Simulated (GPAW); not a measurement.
# W2C: optical spectrum from first principles

Aim: the dielectric function of W2C, and the optical constants that follow from it.

Calculated with GPAW 26.7.0; DFT, PBE, plane-wave PAW (GPAW data sets), scalar-relativistic, RPA, optical limit.

### Step 1. The starting structure

Symmetry: P-3m1, No. 164, trigonal system. Conventional cell: a = 3.070 Å, b = 3.070 Å, c = 4.678 Å, α = 90.00°, β = 90.00°, γ = 120.00°. Nearest to W lie 3 C at 2.13 Å. Nearest to C lie 6 W at 2.13 Å. Farther neighbours are not listed.

### Step 2. Ground state

The self-consistent density comes first; it also tells whether there is a gap, which decides the occupations and the need for a Drude term.

This step: DFT, PBE, plane-wave PAW (GPAW data sets), scalar-relativistic, ground state (GPAW 26.7.0).

gs.py reads:

```python
from ase import Atoms
from ase.dft.bandgap import bandgap
from gpaw import GPAW, PW, FermiDirac

atoms = Atoms(['W', 'W', 'C'],
              cell=[[3.070045642000, 0.000000000000, 0.000000000000],
                    [-1.535022821000, 2.658737516700, 0.000000000000],
                    [0.000000000000, 0.000000000000, 4.678428000000]],
              scaled_positions=[[0.666666666700, 0.333333333300, 0.253669000000],
                                [0.333333333300, 0.666666666700, 0.746331000000],
                                [0.000000000000, 0.000000000000, 0.000000000000]],
              pbc=[True, True, True])
atoms.calc = GPAW(mode=PW(500), xc='PBE', kpts={'size': (9, 9, 5), 'gamma': True},
                  occupations=FermiDirac(0.05), maxiter=150, txt='gs.txt')
print('energy (eV)', atoms.get_potential_energy())
print('Fermi level (eV)', atoms.calc.get_fermi_level())
print('valence electrons', atoms.calc.get_number_of_electrons())
print('gap (eV)', bandgap(atoms.calc, output=None)[0])
print('direct gap (eV)', bandgap(atoms.calc, direct=True, output=None)[0])
atoms.calc.write('gs.gpw')
```

Started as:

```bash
OMP_NUM_THREADS=1 python gs.py
```

Numbers of over 12 decimals in the logs are rounded to 6 here.

The log of the run:

```text
__  _  _
 | _ |_)|_||  |
 |__||  | ||/\| - 26.7.0

Versions:
  Python: 3.12.14
  ASE:    3.29.0
  Numpy:  2.5.5
  Scipy:  1.18.1
  Libxc:  7.0.0

Input parameters:
  mode=PW(ecut=500.0),
  kpts=MonkhorstPack(size=(9, 9, 5), gamma=True),
  maxiter=150,
  occupations=Occupations(name='fermi-dirac', width=0.05, fixmagmom=False),
  xc=XC(name='PBE')

Diagonalizing LCAO Hamiltonian
Converting LCAO to pw mode

         W

            W

       C

Atoms  # Å, Bohr magnetons
|   | symbol |         x |        y |        z |    initial magnetic moments |
| 0 |      W |  1.535023 | 0.886246 | 1.186772 | ( 0.0000,  0.0000,  0.0000) |
| 1 |      W | -0.000000 | 1.772492 | 3.491656 | ( 0.0000,  0.0000,  0.0000) |
| 2 |      C |  0.000000 | 0.000000 | 0.000000 | ( 0.0000,  0.0000,  0.0000) |

Unit cell  # Å
| periodic |         x |        y |        z |  lengths |     angles |
|      yes |  3.070046 | 0.000000 | 0.000000 | 3.070046 |  90.000000 |
|      yes | -1.535023 | 2.658738 | 0.000000 | 3.070046 |  90.000000 |
|      yes |  0.000000 | 0.000000 | 4.678428 | 4.678428 | 120.000000 |

Number of symmetries: 12
Symmetry operations  # r_c * U_cc + t_c -> r_c
|    | kind |            matrix            |
|  0 |  σ   |  1, 1, 0,  0,-1, 0,  0, 0, 1 |
|  1 |  S6  |  1, 1, 0, -1, 0, 0,  0, 0,-1 |
|  2 |  E   |  1, 0, 0,  0, 1, 0,  0, 0, 1 |
|  3 |  C2  |  1, 0, 0, -1,-1, 0,  0, 0,-1 |
|  4 |  C2  |  0, 1, 0,  1, 0, 0,  0, 0,-1 |
|  5 |  C3  |  0, 1, 0, -1,-1, 0,  0, 0, 1 |
|  6 |  S6  |  0,-1, 0,  1, 1, 0,  0, 0,-1 |
|  7 |  σ   |  0,-1, 0, -1, 0, 0,  0, 0, 1 |
|  8 |  σ   | -1, 0, 0,  1, 1, 0,  0, 0, 1 |
|  9 |  i   | -1, 0, 0,  0,-1, 0,  0, 0,-1 |
| 10 |  C3  | -1,-1, 0,  1, 0, 0,  0, 0, 1 |
| 11 |  C2  | -1,-1, 0,  0, 1, 0,  0, 0,-1 |

BZ-sampling:
  Number of BZ points: 405
  Number of IBZ points: 50

  Monkhorst-Pack size: [9, 9, 5]
  Monkhorst-Pack shift: [0, 0, 0]

K-points  # in reciprocal-cell coordinates
|     |                                coordinates |     weight |
|   0 | (  0.00000000,   0.00000000,   0.00000000) | 0.00246914 |
|   1 | (  0.00000000,   0.00000000,   0.20000000) | 0.00493827 |
|   2 | (  0.00000000,   0.00000000,   0.40000000) | 0.00493827 |
|   3 | (  0.11111111,   0.00000000,  -0.40000000) | 0.01481481 |
|   4 | (  0.11111111,   0.00000000,  -0.20000000) | 0.01481481 |
|   5 | (  0.11111111,   0.00000000,   0.00000000) | 0.01481481 |
|   6 | (  0.11111111,   0.00000000,   0.20000000) | 0.01481481 |
|   7 | (  0.11111111,   0.00000000,   0.40000000) | 0.01481481 |
|   8 | (  0.22222222,  -0.11111111,   0.00000000) | 0.01481481 |
|   9 | (  0.22222222,  -0.11111111,   0.20000000) | 0.02962963 |
| ... |                                            |            |
|  49 | (  0.44444444,   0.44444444,   0.40000000) | 0.02962963 |

Plane wave coefficients: 1001
Cutoff: 500.0 eV

Spin-components: 1 (collinear spins)
Bands:           24
Projectors:      17
Spin-degeneracy: 2
Datatype:        complex128

Parallelization:
  kpt:    1
  domain: 1
  band:   1

Density:
  Valence electrons: 32.0
  Components: 1
  Grid points: [16 16 25]
  Charge: 0.0  # |e|

Potential:
  Grid points: [16 16 25]

species:
  W:
    name:    Tungsten
    id:
    Z:       74.0
    valence: 14
    core:    60
    charge:  0.0  # [|e|]
    compensation charges:
      type: gauss
      rc: 0.40  # [Å]
      lmax: 2
    cutoffs:
      filter: 2.36  # [Å]
      core: 3.02  # [Å]
    projectors
    | kind |    occ | energy [eV] | rcut [Å] |
    |   5s |  2.000 |     -78.830 |    1.344 |
    |   6s |  2.000 |      -5.697 |    1.344 |
    |   5p |  6.000 |     -43.233 |    1.355 |
    |   6p |  0.000 |      -1.367 |    1.355 |
    |   5d |  4.000 |      -4.494 |    1.228 |
    |    d |        |      22.717 |    1.228 |

    Using partial waves for W as LCAO basis

  C:
    name:    Carbon
    id:
    Z:       6.0
    valence: 4
    core:    2
    charge:  0.0  # [|e|]
    compensation charges:
      type: gauss
      rc: 0.20  # [Å]
      lmax: 2
    cutoffs:
      filter: 1.14  # [Å]
      core: 1.14  # [Å]
    projectors
    | kind |    occ | energy [eV] | rcut [Å] |
    |   2s |  2.000 |     -13.751 |    0.635 |
    |   2p |  2.000 |      -5.284 |    0.635 |
    |    s |        |      13.461 |    0.635 |
    |    p |        |      21.927 |    0.635 |
    |    d |        |       0.000 |    0.635 |

    Using partial waves for C as LCAO basis

Reference energy: -878570.971426  # eV

eigensolver:
  PPCG
  Converge bands: occupied
  niter=2

density mixing:
  MSR1-Mixer
  Pratt-step length: 0.05
  Maximum mixing coefficient: 0.75
  Old densities: 10
  SVD Regularization: 0.005
  Good broyden scale: 1.0
  Trust region scale: 1.0
  Backstep threshold: 4.0
  History deletion threshold: 6.0
  Fourier metric: weight=20.0, sigma=0.015

occupation numbers:
  Fermi-Dirac:
    width: 0.0500  # eV

poisson solver:
  ecut: 4000.0  # eV

xc functional:
  name: PBE with 2 nearest neighbor stencil

convergence criteria:
- Maximum [total energy] change in last 3 cyles: 0.0005 eV / valence electron
- Maximum integral of absolute [dens]ity change: 0.0001 electrons / valence electron
- Maximum integral of absolute [eigenst]ate change: 4e-08 eV^2 / valence electron
maximum number of iterations: 150

SCF iterations
|iter     |      energy | eigst |  dens |
|iter:   1||  -34.123320 | +0.10 |       |
|iter:   2||  -33.541475 | -2.07 | -1.05 |
|iter:   3||  -32.248331 | -1.09 | -1.10 |
|iter:   4||  -32.258462 | -2.62 | -1.74 |
|iter:   5||  -32.267242 | -3.16 | -2.01 |
|iter:   6||  -32.267864c| -3.85 | -2.46 |
|iter:   7||  -32.267872c| -5.61 | -3.43 |
|iter:   8||  -32.267874c| -7.20 | -4.05c|
|iter:   9||  -32.267874c| -8.08c| -4.57c|

Converged in 9 steps
SCF loop duration: 17.655 s (1.962 s/step)
Energy contributions relative to reference atoms: (reference = -878570.971426)

Energy contributions:
  Kinetic:          17.333725
  Coulomb:         -20.960941
  Zero:              0.006564
  External:          0.000000
  Xc:              -28.642052
  Entropy:          -0.010340
  Spinorbit:         0.000000
  ----------------------------
  Free energy:     -32.273044
  Extrapolated:    -32.267874

dipole moment: (-3.047168, -5.277850, -9.287129)  # |e|*Ang

Fermi level: 14.529
Eigenvalues  # (at kpt = [0.000, 0.000, 0.000])
| band index |      eig [eV] | occ [0-2] |
|          0 |       -60.104 |     2.000 |
|        ... |               |           |
|         10 |         9.097 |     2.000 |
|         11 |         9.097 |     2.000 |
|         12 |        10.529 |     2.000 |
|         13 |        13.037 |     2.000 |
|         14 |        13.156 |     2.000 |
|         15 |        13.156 |     2.000 |
|         16 |        13.439 |     2.000 |
|         17 |        13.439 |     2.000 |
|         18 |        15.054 |     0.000 |
|         19 |        15.054 |     0.000 |
|         20 |        16.071 |     0.000 |
|         21 |        21.277 |     0.000 |
|         22 |        21.912 |     0.000 |
|         23 |        21.912 |     0.000 |

No gap
No difference between direct/indirect transitions

--- standard output ---
energy (eV) -32.267874
Fermi level (eV) 14.528619
valence electrons 32.0
gap (eV) 0.0
direct gap (eV) 0.0
```

The job ended after 20 s (1 thread of Arm Neoverse V1, shared host; peak memory 0.16 GiB).

This step gave:

* energy: -32.27 eV
* Fermi energy: 14.53 eV
* electrons: 32

There are states at the Fermi level within the smearing, so the occupations stay smeared and the carriers get a Drude term.

### Step 3. Bands for the response

At the fixed density, many empty bands are solved on the mesh of the response, since the spectrum sums over them.

This step: DFT, PBE, plane-wave PAW (GPAW data sets), scalar-relativistic, bands at fixed density (GPAW 26.7.0).

nscf.py reads:

```python
from ase.dft.bandgap import bandgap
from gpaw import GPAW, FermiDirac

calc = GPAW('gs.gpw').fixed_density(kpts={'size': (18, 18, 9), 'gamma': True}, nbands=42, convergence={'bands': 36},
                                    occupations=FermiDirac(0.05), txt='nscf.txt')
print('gap (eV)', bandgap(calc, output=None)[0])
print('direct gap (eV)', bandgap(calc, direct=True, output=None)[0])
print('top band over the Fermi level (eV)', min(calc.get_eigenvalues(kpt=k)[35] for k in range(len(calc.get_ibz_k_points()))) - calc.get_fermi_level())
calc.write('full.gpw', mode='all')
```

Started as:

```bash
OMP_NUM_THREADS=1 python nscf.py
```

The log of the run:

```text
Diagonalizing LCAO Hamiltonian
Converting LCAO to pw mode
convergence criteria:
- Maximum integral of absolute [eigenst]ate change: 4e-08 eV^2 / valence electron
maximum number of iterations: 150

SCF iterations
|iter     |      energy | eigst |  dens |
|iter:   1||             | +2.77 |       |
|iter:   2||             | +1.48 |       |
|iter:   3||             | +0.50 |       |
|iter:   4||             | -0.70 |       |
|iter:   5||             | -1.82 |       |
|iter:   6||             | -2.99 |       |
|iter:   7||             | -3.96 |       |
|iter:   8||             | -5.09 |       |
|iter:   9||             | -6.11 |       |
|iter:  10||             | -7.17 |       |
|iter:  11||             | -7.86c|       |
SCF steps: 11
  __  _  _
 | _ |_)|_||  |
 |__||  | ||/\| - 26.7.0

Versions:
  Python: 3.12.14
  ASE:    3.29.0
  Numpy:  2.5.5
  Scipy:  1.18.1
  Libxc:  7.0.0

Input parameters:
  mode=PW(ecut=500.0),
  convergence={'bands': 36},
  gpts=array([16, 16, 25]),
  kpts=MonkhorstPack(size=(18, 18, 9), gamma=True),
  maxiter=150,
  nbands=42,
  occupations=Occupations(name='fermi-dirac', width=0.05, fixmagmom=False),
  parallel={},
  xc=XC(name='PBE')

--- standard output ---
gap (eV) 0.0
direct gap (eV) 0.0
top band over the Fermi level (eV) 23.790837
```

Wall time 3.4 min (1 thread); peak memory 0.41 GiB.

[end of part 1 of 2]

[Machine, clock and banner lines and Python warnings are left out of the logs.]

[Logs are printed without paths, hosts, clocks, repeated set-up lines and the standing remarks that a program may print on its own settings, such as how far it seeks lower states.]

[Hosts, paths, dates, database ids (printed as entryN), source tags and the programs' standing remarks are cut or masked in the printed files.]
